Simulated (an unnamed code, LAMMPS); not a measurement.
# Liquid 67SiO2-11MgO-11BaO-7Li2O-4MnO (mol %) at 1500 K (74 atoms): cheaper and dearer calculations compared

Aim: see how far forces, energy, pressure and gap of liquid 67SiO2-11MgO-11BaO-7Li2O-4MnO (mol %) at 1500 K (74 atoms) move when the settings change, and what each change costs. A setting counts as converged where the r.m.s. difference of forces stays under 1 % of the r.m.s. force.

Program: the unnamed code. Level of theory: Kohn-Sham DFT, PBE, PAW (set soft_2), plane waves. Results are calculated unless marked as measured.

### 1. The structure

The cell holds 74 atoms: 18 Si, 3 Mg, 3 Ba, 4 Li, 1 Mn and 45 O. Its edges and angles: a = 10.178 Å, b = 10.178 Å, c = 10.178 Å, α = 90.0°, β = 90.0°, γ = 90.0°. 74 atoms (18 Si, 3 Mg, 3 Ba, 4 Li, 1 Mn, 45 O) placed at random at 2.82 g/cm³, melted at 4000 K for 10 ps at fixed volume with the Morse and Coulomb pair potential with partial charges (Pedone, Malavasi, Menziani, Cormack and Segre, J. Phys. Chem. B 110, 11780 (2006)). Snapshot at the end of a hold of 10 ps at 1500 K and fixed volume.

What the set-up can't give: The network of bonds at the start is that of the classical potential that made the cell, and needn't be the one that DFT or experiment would give. Without a Hubbard term or exact exchange, open shells on Mn are likely too delocalised. Only the Γ point is sampled in the main run, in a cell whose shortest periodic width is 10 Å. No spin–orbit coupling is included, so levels derived from the heavy atoms are approximate.

### 2. How the cell was made

A classical potential makes the cell.

This step: classical MD, Morse and Coulomb pair potential with partial charges (Pedone, Malavasi, Menziani, Cormack and Segre, J. Phys. Chem. B 110, 11780 (2006)) (LAMMPS 22 Jul 2025 - Update 4).

in.lmp

```
# melt-quench of Si18Mg3Ba3Li4Mn1O45
units metal
atom_style charge
boundary p p p
region box block 0 10.1780 0 10.1780 0 10.1780
create_box 6 box
mass 1 28.0850   # Si
mass 2 24.3050   # Mg
mass 3 137.3270   # Ba
mass 4 6.9400   # Li
mass 5 54.9380   # Mn
mass 6 15.9990   # O
create_atoms 1 random 18 146603 NULL overlap 1.5 maxtry 2000
create_atoms 2 random 3 146610 NULL overlap 1.5 maxtry 2000
create_atoms 3 random 3 146617 NULL overlap 1.5 maxtry 2000
create_atoms 4 random 4 146624 NULL overlap 1.5 maxtry 2000
create_atoms 5 random 1 146631 NULL overlap 1.5 maxtry 2000
create_atoms 6 random 45 146638 NULL overlap 1.5 maxtry 2000
pair_style hybrid/overlay pedone 5.5 coul/long 8.0
pair_coeff * * coul/long
pair_coeff 1 6 pedone 0.340554 2.006700 2.100000 1   # Si-O
pair_coeff 2 6 pedone 0.038908 2.281000 2.586153 5   # Mg-O
pair_coeff 3 6 pedone 0.065011 1.547596 3.393410 5   # Ba-O
pair_coeff 4 6 pedone 0.001114 3.429506 2.681360 1   # Li-O
pair_coeff 5 6 pedone 0.029658 1.997543 2.852075 3   # Mn-O
pair_coeff 6 6 pedone 0.042395 1.379316 3.618701 22   # O-O
set type 1 charge 2.4
set type 2 charge 1.2
set type 3 charge 1.2
set type 4 charge 0.6
set type 5 charge 1.2
set type 6 charge -1.2
kspace_style pppm 1.0e-4
neigh_modify delay 0 every 1 check yes
# [... 22 lines left out ...]
compute msd all msd com yes
thermo 1250
fix md all nvt temp 1500 1500 0.2
run 5000 post no
print "== T1500: mean square displacement over the hold $(c_msd[4]:%.2f) A^2"
unfix md
uncompute msd
write_dump all custom T1500.dump id type xs ys zs modify sort id
```

The run is started by

```console
$ lmp -in in.lmp -log none -nocite
```

Numbers of over 12 decimals in the logs are rounded to 6 here.

Log:

```text
LAMMPS (22 Jul 2025 - Update 4)
Created orthogonal box = (0 0 0) to (10.178 10.178 10.178)
Created 18 atoms
Created 3 atoms
Created 3 atoms
Created 4 atoms
Created 1 atoms
Created 45 atoms
PPPM initialization ...
  G vector (1/distance) = 0.38863583
  grid = 12 12 12
  estimated relative force accuracy = 4.0799981e-05
   Step          Time           Temp          PotEng         Press         Density
         0   0              0             -2.8213032      493826.66      2.8239769
        77   0.154          0             -14.534913     -6074.6937      2.8239769
77 steps with 74 atoms
Minimization stats:
[... 19 lines left out ...]
5000 steps with 74 atoms
   Step          Time           Temp          PotEng         Press         Density
[... 5 lines left out ...]
5000 steps with 74 atoms
   Step          Time           Temp          PotEng         Press         Density
[... 2 lines left out ...]
     12500   25             1377.9474     -14.451661      410.62443      2.8239769
     13750   27.5           1537.7576     -14.474927     -26282.035      2.8239769
     15000   30             1444.2922     -14.436595     -18288.802      2.8239769
     16000   32             1324.1753     -14.480173     -6384.5885      2.8239769
5000 steps with 74 atoms
== T1500: mean square displacement over the hold 2.76 A^2
```

### 3. Plane-wave single point

This run is the reference for what follows, at a cutoff of 420 eV.

input.yaml

```yaml
crystal:
  lattice:
    - [10.178, 0.0, 0.0]
    - [0.0, 10.178, 0.0]
    - [0.0, 0.0, 10.178]
  atoms:
    - { symbol: Si, position: [0.85465, 0.19801, 0.52814] }
    - { symbol: Si, position: [0.85708, 0.11021, 0.26269] }
    - { symbol: Si, position: [0.24667, 0.09286, 0.82824] }
    - { symbol: Si, position: [0.70302, 0.01162, 0.87391] }
    - { symbol: Si, position: [0.58471, 0.14238, 0.12071] }
    - { symbol: Si, position: [0.17434, 0.4415, 0.20401] }
    - { symbol: Si, position: [0.04417, 0.45688, 0.4989] }
    - { symbol: Si, position: [0.6011, 0.24678, 0.69159] }
    - { symbol: Si, position: [0.6404, 0.4175, 0.13266] }
    - { symbol: Si, position: [0.44316, 0.61429, 0.63729] }
    - { symbol: Si, position: [0.68822, 0.72612, 0.76629] }
    - { symbol: Si, position: [0.78031, 0.44072, 0.87498] }
    - { symbol: Si, position: [0.96397, 0.71702, 0.66951] }
    - { symbol: Si, position: [0.54694, 0.70319, 0.13328] }
    - { symbol: Si, position: [0.35081, 0.09242, 0.33062] }
    - { symbol: Si, position: [0.12378, 0.14652, 0.10852] }
    - { symbol: Si, position: [0.81468, 0.80441, 0.21303] }
    - { symbol: Si, position: [0.29544, 0.26604, 0.57636] }
    - { symbol: Mg, position: [0.99223, 0.22299, 0.80254] }
    - { symbol: Mg, position: [0.05094, 0.67039, 0.99245] }
    - { symbol: Mg, position: [0.44933, 0.55804, 0.3687] }
    - { symbol: Ba, position: [0.19742, 0.76742, 0.29418] }
    - { symbol: Ba, position: [0.34433, 0.44449, 0.91005] }
    - { symbol: Ba, position: [0.60326, 0.8921, 0.48623] }
    - { symbol: Li, position: [0.20287, 0.73626, 0.6522] }
    - { symbol: Li, position: [0.08608, 0.0272, 0.57338] }
    - { symbol: Li, position: [0.43683, 0.81882, 0.84926] }
    - { symbol: Li, position: [0.00334, 0.96979, 0.87671] }
    - { symbol: Mn, position: [0.74636, 0.51781, 0.44142], spin: -5.0 }
    - { symbol: O, position: [0.36156, 0.17834, 0.90567] }
    - { symbol: O, position: [0.14459, 0.55232, 0.10893] }
    - { symbol: O, position: [0.75823, 0.61108, 0.86889] }
    - { symbol: O, position: [0.58185, 0.55255, 0.08367] }
    - { symbol: O, position: [0.67342, 0.44597, 0.27028] }
    - { symbol: O, position: [0.50095, 0.08259, 0.23621] }
    - { symbol: O, position: [0.04196, 0.8455, 0.6048] }
    - { symbol: O, position: [0.01506, 0.70996, 0.80985] }
    - { symbol: O, position: [0.5443, 0.29537, 0.10814] }
    - { symbol: O, position: [0.45524, 0.2815, 0.63699] }
    - { symbol: O, position: [0.80525, 0.94363, 0.29568] }
    - { symbol: O, position: [0.67712, 0.77054, 0.14446] }
    - { symbol: O, position: [0.65951, 0.36416, 0.76932] }
    - { symbol: O, position: [0.21172, 0.18182, 0.70487] }
    - { symbol: O, position: [0.90842, 0.35265, 0.48301] }
    - { symbol: O, position: [0.24856, 0.09017, 0.19438] }
    - { symbol: O, position: [0.76197, 0.39865, 0.02616] }
    - { symbol: O, position: [0.6021, 0.03184, 0.00485] }
    - { symbol: O, position: [0.18702, 0.37545, 0.55944] }
    - { symbol: O, position: [0.27577, 0.92529, 0.80979] }
    - { symbol: O, position: [0.32439, 0.20527, 0.439] }
    - { symbol: O, position: [0.95999, 0.80442, 0.1206] }
    - { symbol: O, position: [0.99783, 0.58403, 0.57082] }
    - { symbol: O, position: [0.90238, 0.1299, 0.4027] }
    - { symbol: O, position: [0.61806, 0.10689, 0.76414] }
    - { symbol: O, position: [0.84914, 0.70487, 0.33231] }
    - { symbol: O, position: [0.33666, 0.96746, 0.41325] }
    - { symbol: O, position: [0.09071, 0.47109, 0.34447] }
    - { symbol: O, position: [0.53367, 0.68716, 0.74172] }
    - { symbol: O, position: [0.55968, 0.52689, 0.53294] }
    - { symbol: O, position: [0.84354, 0.07897, 0.87915] }
    - { symbol: O, position: [0.72912, 0.1571, 0.19109] }
    - { symbol: O, position: [0.33521, 0.5309, 0.67102] }
    - { symbol: O, position: [0.67737, 0.88086, 0.797] }
    - { symbol: O, position: [0.98577, 0.11898, 0.16296] }
    - { symbol: O, position: [0.4988, 0.70827, 0.2845] }
    - { symbol: O, position: [0.3128, 0.46197, 0.27282] }
    - { symbol: O, position: [0.78992, 0.72527, 0.65726] }
    - { symbol: O, position: [0.13366, 0.09611, 0.93808] }
    - { symbol: O, position: [0.94658, 0.15252, 0.64167] }
    - { symbol: O, position: [0.37887, 0.72457, 0.56339] }
    - { symbol: O, position: [0.91372, 0.40788, 0.81924] }
    - { symbol: O, position: [0.45029, 0.74114, 0.02735] }
    - { symbol: O, position: [0.70865, 0.20601, 0.56328] }
    - { symbol: O, position: [0.13504, 0.30667, 0.11812] }
magnetization:
  spin_polarized: true
kpoints:
  mp_grid: { grid: [1, 1, 1] }
hamiltonian:
  xc: pbe
scf:
  occupations: { method: gaussian, width: 0.05 }
output:
  forces: true
  stress: true
  populations: true
  dos:
    method: { smearing: { sigma: 0.1 } }
    de: 0.1
    projected: { site_lists: { Ba: [Ba], Li: [Li], Mg: [Mg], Mn: [Mn], O: [O] } }
  eigenvalues: true
  bader: true
  write_density: true
  write_potential: true
  volumetric_format: npy
  elf: true
```

The run is started by

```console
$ dft run input.yaml --threads 4 --pin off --max-ram 8192MiB --backend cpu --events-out ev --progress --plain --runs-dir out
```

Log:

```text
Engine: dft, aarch64-unknown-linux-gnu
Pseudopotentials: kind: paw
Pseudopotential: Si, paw, valence charge 4, recommended cutoff 420 eV (normal), Si.paw
Pseudopotential: Mg, paw, valence charge 10, recommended cutoff 420 eV (normal), Mg.paw
Pseudopotential: Ba, paw, valence charge 10, recommended cutoff 420 eV (normal), Ba.paw
Pseudopotential: Li, paw, valence charge 3, recommended cutoff 420 eV (normal), Li.paw
Pseudopotential: Mn, paw, valence charge 15, recommended cutoff 420 eV (normal), Mn.paw
Pseudopotential: O, paw, valence charge 6, recommended cutoff 420 eV (normal), O.paw
[... 5 lines on functional and potentials left out ...]
Crystal: 74 atoms, lattice volume = 1054.356 Å³
Basis set: ecut = 420 eV, 20479 PW (Γ), exchange–correlation on 144×144×144 points (8 copies of the dense FFT grid, shifted against one another)
Bands: 291, of which v1, the nominal top of the filled ones, is band 215 counted from 1 (214 counted from 0)
Symmetry: 1 space group operations
Space group: P1 (ITA 1), of the structure as read, at distance tolerance 1.0e-4 Å
Magnetic group: BNS 1.1 (UNI 1), of the structure as read, at distance tolerance 1.0e-4 Å
k-points: 1
[... 13 lines on functional and potentials left out ...]
Initial density: superposition of atomic densities (chi_scale 0.1, normalization cell, long waves kept (reshape's long-wave potential 0.82 eV rms))
Starting moments: Σ|m| = 5 μB on 1 of 74 sites
Initial wavefunctions: pseudopotential atomic-orbital guess
Functional: x = pbe(κ = 0.804, μ = 0.219515), c = pbe(β = 0.066725)
SCF iter   1: F=—  HF=-65424.310218 eV  |F-HF|=—  |Δ(HF+E_count)|=         —  Δρ=7.62e-2 (↑7.62e-2 ↓5.37e-2)  dr2=2.30e2  dr2_m=3.42e0  M=-3.021 μB ∫|m|=3.100 μB  β_m=0.30  ethr=3.10e-3  ⟨swp⟩=8.5  Hψ=3192  notcnv=0  defer=105
Mixer restart at iter 1: flushing history
preconditioner: auto → Resta (q_TF=auto, 2.349 Å⁻¹)  ε∞=3.8  [insulator: Δε(μ)=0.154 eV  Ē_g=13.314 eV  σ=0.050 eV  W_gap=0.97  n_scr=250 (ndim 8)  ℏωp=22.3 eV  f_vac=0.021  D(μ)=2.93/eV (n_scr^D=6)  ε∞_Penn≈3.8]
spin=Collinear: Resta preconditioning applied to the charge; magnetization (m = ρ↑ − ρ↓) channel mixes plain (no charge-response kernel on spin).
SCF iter   2: F=—  HF=-65396.676063 eV  |F-HF|=—  |Δ(HF+E_count)|=    2.76e1  Δρ=2.91e-2 (↑2.91e-2 ↓2.85e-2)  dr2=4.99e1  dr2_m=1.86e-1  M=-5.000 μB ∫|m|=5.017 μB  β_m=0.35  ethr=3.10e-3  ⟨swp⟩=4.5  Hψ=1159  notcnv=0  defer=140
SCF iter   3: F=—  HF=-65386.194312 eV  |F-HF|=—  |Δ(HF+E_count)|=    1.05e1  Δρ=1.69e-2 (↑1.68e-2 ↓1.69e-2)  dr2=1.82e1  dr2_m=1.14e-1  M=-5.000 μB ∫|m|=5.047 μB  β_m=0.49  ethr=3.10e-3  ⟨swp⟩=3.5  Hψ=1112  notcnv=0  defer=141
SCF iter   4: F=—  HF=-65381.546191 eV  |F-HF|=—  |Δ(HF+E_count)|=    4.65e0  Δρ=6.01e-3 (↑6.01e-3 ↓5.95e-3)  dr2=3.07e0  dr2_m=4.14e-3  M=-5.000 μB ∫|m|=5.045 μB  β_m=0.59  ethr=3.10e-3  ⟨swp⟩=4.0  Hψ=901  notcnv=0  defer=141
SCF iter   5: F=—  HF=-65380.914169 eV  |F-HF|=—  |Δ(HF+E_count)|=   6.32e-1  Δρ=2.63e-3 (↑2.63e-3 ↓2.57e-3)  dr2=2.99e-1  dr2_m=4.31e-3  M=-5.000 μB ∫|m|=5.031 μB  β_m=0.68  ethr=7.16e-4  ⟨swp⟩=4.0  Hψ=985  notcnv=0  defer=143
SCF iter   6: F=—  HF=-65380.940665 eV  |F-HF|=—  |Δ(HF+E_count)|=   2.65e-2  Δρ=1.60e-3 (↑1.57e-3 ↓1.60e-3)  dr2=1.12e-1  dr2_m=1.43e-3  M=-5.000 μB ∫|m|=5.028 μB  β_m=0.67  ethr=6.96e-5  ⟨swp⟩=2.0  Hψ=1010  notcnv=0  defer=143
SCF iter   7: F=—  HF=-65380.948642 eV  |F-HF|=—  |Δ(HF+E_count)|=   7.98e-3  Δρ=4.80e-4 (↑4.80e-4 ↓4.77e-4)  dr2=1.02e-2  dr2_m=1.72e-5  M=-5.000 μB ∫|m|=5.026 μB  β_m=0.70  ethr=2.60e-5  ⟨swp⟩=2.0  Hψ=934  notcnv=0  defer=143
SCF iter   8: F=—  HF=-65380.952628 eV  |F-HF|=—  |Δ(HF+E_count)|=   3.99e-3  Δρ=2.75e-4 (↑2.75e-4 ↓2.69e-4)  dr2=3.13e-3  dr2_m=6.21e-6  M=-5.000 μB ∫|m|=5.026 μB  β_m=0.69  ethr=2.39e-6  ⟨swp⟩=2.0  Hψ=947  notcnv=0  defer=143
SCF iter   9: F=—  HF=-65380.953537 eV  |F-HF|=—  |Δ(HF+E_count)|=   9.09e-4  Δρ=1.09e-4 (↑1.09e-4 ↓9.01e-5)  dr2=4.16e-4  dr2_m=1.88e-5  M=-5.000 μB ∫|m|=5.025 μB  β_m=0.68  ethr=7.29e-7  ⟨swp⟩=2.0  Hψ=1005  notcnv=0  defer=143
SCF iter  10: F=—  HF=-65380.953737 eV  |F-HF|=—  |Δ(HF+E_count)|=   2.00e-4  Δρ=4.99e-5 (↑3.61e-5 ↓4.99e-5)  dr2=5.37e-5  dr2_m=4.96e-6  M=-5.000 μB ∫|m|=5.025 μB  β_m=0.81  ethr=9.70e-8  ⟨swp⟩=2.0  Hψ=927  notcnv=0  defer=143
SCF iter  11: F=—  HF=-65380.953987 eV  |F-HF|=—  |Δ(HF+E_count)|=   2.50e-4  Δρ=2.86e-5 (↑2.85e-5 ↓2.86e-5)  dr2=3.02e-5  dr2_m=4.62e-8  M=-5.000 μB ∫|m|=5.025 μB  β_m=0.75  ethr=1.25e-8  ⟨swp⟩=2.0  Hψ=1003  notcnv=0  defer=143
SCF iter  12: F=—  HF=-65380.953990 eV  |F-HF|=—  |Δ(HF+E_count)|=   3.16e-6  Δρ=1.01e-5 (↑1.01e-5 ↓9.92e-6)  dr2=4.11e-6  dr2_m=4.12e-8  M=-5.000 μB ∫|m|=5.025 μB  β_m=0.73  ethr=7.04e-9  ⟨swp⟩=2.0  Hψ=887  notcnv=0  defer=143
SCF iter  13: F=—  HF=-65380.953991 eV  |F-HF|=—  |Δ(HF+E_count)|=   1.18e-6  Δρ=4.26e-6 (↑4.26e-6 ↓4.15e-6)  dr2=7.29e-7  dr2_m=1.28e-8  M=-5.000 μB ∫|m|=5.025 μB  β_m=0.73  ethr=9.58e-10  ⟨swp⟩=2.0  Hψ=927  notcnv=0  defer=143
SCF iter  14: F=—  HF=-65380.953992 eV  |F-HF|=—  |Δ(HF+E_count)|=   3.29e-7  Δρ=2.08e-6 (↑1.72e-6 ↓2.08e-6)  dr2=1.40e-7  dr2_m=1.88e-9  M=-5.000 μB ∫|m|=5.025 μB  β_m=0.73  ethr=1.70e-10  ⟨swp⟩=2.0  Hψ=927  notcnv=0  defer=143
SCF iter  15: F=-65380.953992 eV  HF=-65380.953992 eV  |F-HF|=7.48e-9  |Δ(HF+E_count)|=   5.23e-8  Δρ=7.83e-7 (↑7.83e-7 ↓7.75e-7)  dr2=2.94e-8  dr2_m=9.95e-11  M=-5.000 μB ∫|m|=5.025 μB  ethr=2.33e-11  ⟨swp⟩=23.0  Hψ=5884  notcnv=0
SCF 1 converged in 15 iterations: F = -65380.953992 eV  dr2 = 2.94e-8
  greatest PAW one-centre occupation: 1.004 electrons in one spin orbital (limit 2), on the Mn atom at site 28 (counted from 0), in its partial waves of l = 1
SCF converged after 15 iterations
Magnetization: -5.0000 μB (212.0000 up, 217.0000 down)
Absolute magnetization: 5.0256 μB (∫|ρ↑−ρ↓|, with the PAW one-centre terms)
Spin contamination: 0.0078 ħ² per cell (⟨S²⟩ above its minimum at these occupations)
Per-site moments (μB) at R_I (Å): [(-0.000219345, 0.631369), (-2.182475922435512e-5, 0.623329), (-2.1272007990395626e-6, 0.655217), (-4.442548574152229e-6, 0.645947), (-3.9232898334912155e-5, [...]
Free energy (F): -65380.953992 eV
Harris-Foulkes:  -65380.953992 eV  (|F-HF|=7.48e-9)
Internal energy: -65380.953992 eV  (E = F + TS)
E sigma→0 (E₀):  -65380.953992 eV
Fermi energy:    5.801789 eV
--- Per-component energies (eV) ---
  E_band       = -3269.879806
  E_kinetic    = 9940.099648
  E_local      = -33420.992627  (includes V_loc(G=0)·N_el)
  E_nonlocal   = 3181.031812
  E_hartree    = 12559.778664
  E_xc         = -5095.192364
  E_vxc        = -5841.919534  (∫ρ·V_xc dr)
  E_paw        = -34327.500497  (= ΣΔE_a)
  E_vpaw       = -2247.774789  (= ΣTr[D̂ρ^β])
  E_aug_tail   = 0.114139  (compensation charges beyond the density's cutoff)
  E_ewald      = -18218.292765
  E_smearing   = -0.000000  (= −TS)
  E_closure    = -0.000000  (closes the sum)
  Σ components = -65380.953992   (vs F -65380.953992, Δ=0.00e0)
--- Forces (eV/Å), atoms counted from 1 ---
  atom   1  Si     2.48022242     4.47653917     2.72363490
  atom   2  Si    -1.41278921    -5.55490260    -4.92747865
  atom   3  Si     8.33658773    -4.12852413     2.67868833
  atom   4  Si    -1.87541701     5.67344604     0.50191146
  atom   5  Si     0.67705188    -0.62471404    -0.60353448
  atom   6  Si     0.35651505    -2.24087412     3.89414508
  atom   7  Si     1.38845245    -4.68014816    -2.40802875
  atom   8  Si     0.32499736    -2.51849739    -1.17537382
  atom   9  Si     0.63517546     0.34421747    -4.47183924
  atom  10  Si     8.51534230    -0.15869840    -4.38914077
  atom  11  Si    -0.99468236    -3.76887066     5.19049709
  atom  12  Si    -4.23185790     2.09371465    -0.25912950
  atom  13  Si    -1.51791264     1.92974623    -4.40640954
  atom  14  Si    -2.85159120    -3.46152259     1.05547758
[...]
atom  73  O     -4.18609625     0.51001678     0.00208148
  atom  74  O      0.54592478     0.50938859    -0.07145367
  max |Σ_I F_I| component: 1.40e-4 eV/Å
--- Stress (GPa, compression-positive) ---
        1.329125       1.341546       0.785911
        1.341547       3.164969      -2.608867
        0.785907      -2.608866       5.065639
  P = ⅓ Tr σ = 3.1866 GPa (31.866 kbar)
--- Band table (eV) ---
  k-point 0 ↑: bands = ["-70.8683", "-70.6713", "-70.6220", "-69.1223", [... 275 levels ...], "12.6870", "12.7071", "12.7220", "12.7629", "12.8148", "12.8181", "12.8379", "12.8715", "12.8900", "12.9263", "12.9666", "13.0017"]
  k-point 0 ↓: bands = ["-75.7951", "-70.6713", "-70.6220", "-69.1225", [... 275 levels ...], "12.6796", "12.6918", "12.7104", "12.7445", "12.7910", "12.8123", "12.8290", "12.8550", "12.8636", "12.9141", "12.9481", "12.9766"]
--- Löwdin populations: 74 sites ---
  site symbol       q [e]    m [muB]
     0     Si      2.2748    -0.0007
     1     Si      2.2058    -0.0001
     2     Si      2.4770    -0.0000
[...]
73      O      6.8095     0.0000
  spilling = 0.012724 (of n_electrons = 429.000000)
--- Bader charges: 74 sites ---
  site symbol  charge [e]  shift [e]    m [muB]
     0     Si      3.3000     0.0099    -0.0004
     1     Si      3.2804     0.0100     0.0000
     2     Si      3.1881     0.0109     0.0000
[...]
73      O     -1.6610     0.0049     0.0000
  estimated error of the sums over rays = 6.1e-4 e
```

Wall time 3.2 min (4 threads of Arm Neoverse V2, shared host); peak memory 2 GiB.

The program notes that the stability of the SCF solution was not settled.

Read from the output:

* free energy: -65380.9540 eV
* free energy per atom: -883.5264 eV/atom
* SCF cycles: 15
* pressure: 3.187 GPa
* r.m.s. force component: 2.408 eV/Å
* longest force: 10.94 eV/Å
* Fermi energy: 5.802 eV
* gap (highest filled to lowest empty level): 2.092 eV
* total moment: -5 μB
* absolute moment: 5.026 μB
* spilling of the projection: 0.01272

The r.m.s. force component of 2.4 eV/Å and the pressure of 3.2 GPa set the scale for the differences below.

(Part 1 of 3 ends here.)

[Logs are printed without paths, hosts, clocks, repeated set-up lines and the standing remarks that a program may print on its own settings, such as how far it seeks lower states.]

[Hosts, paths, dates, database ids (printed as entryN), source tags and the programs' standing remarks are cut or masked in the printed files.]
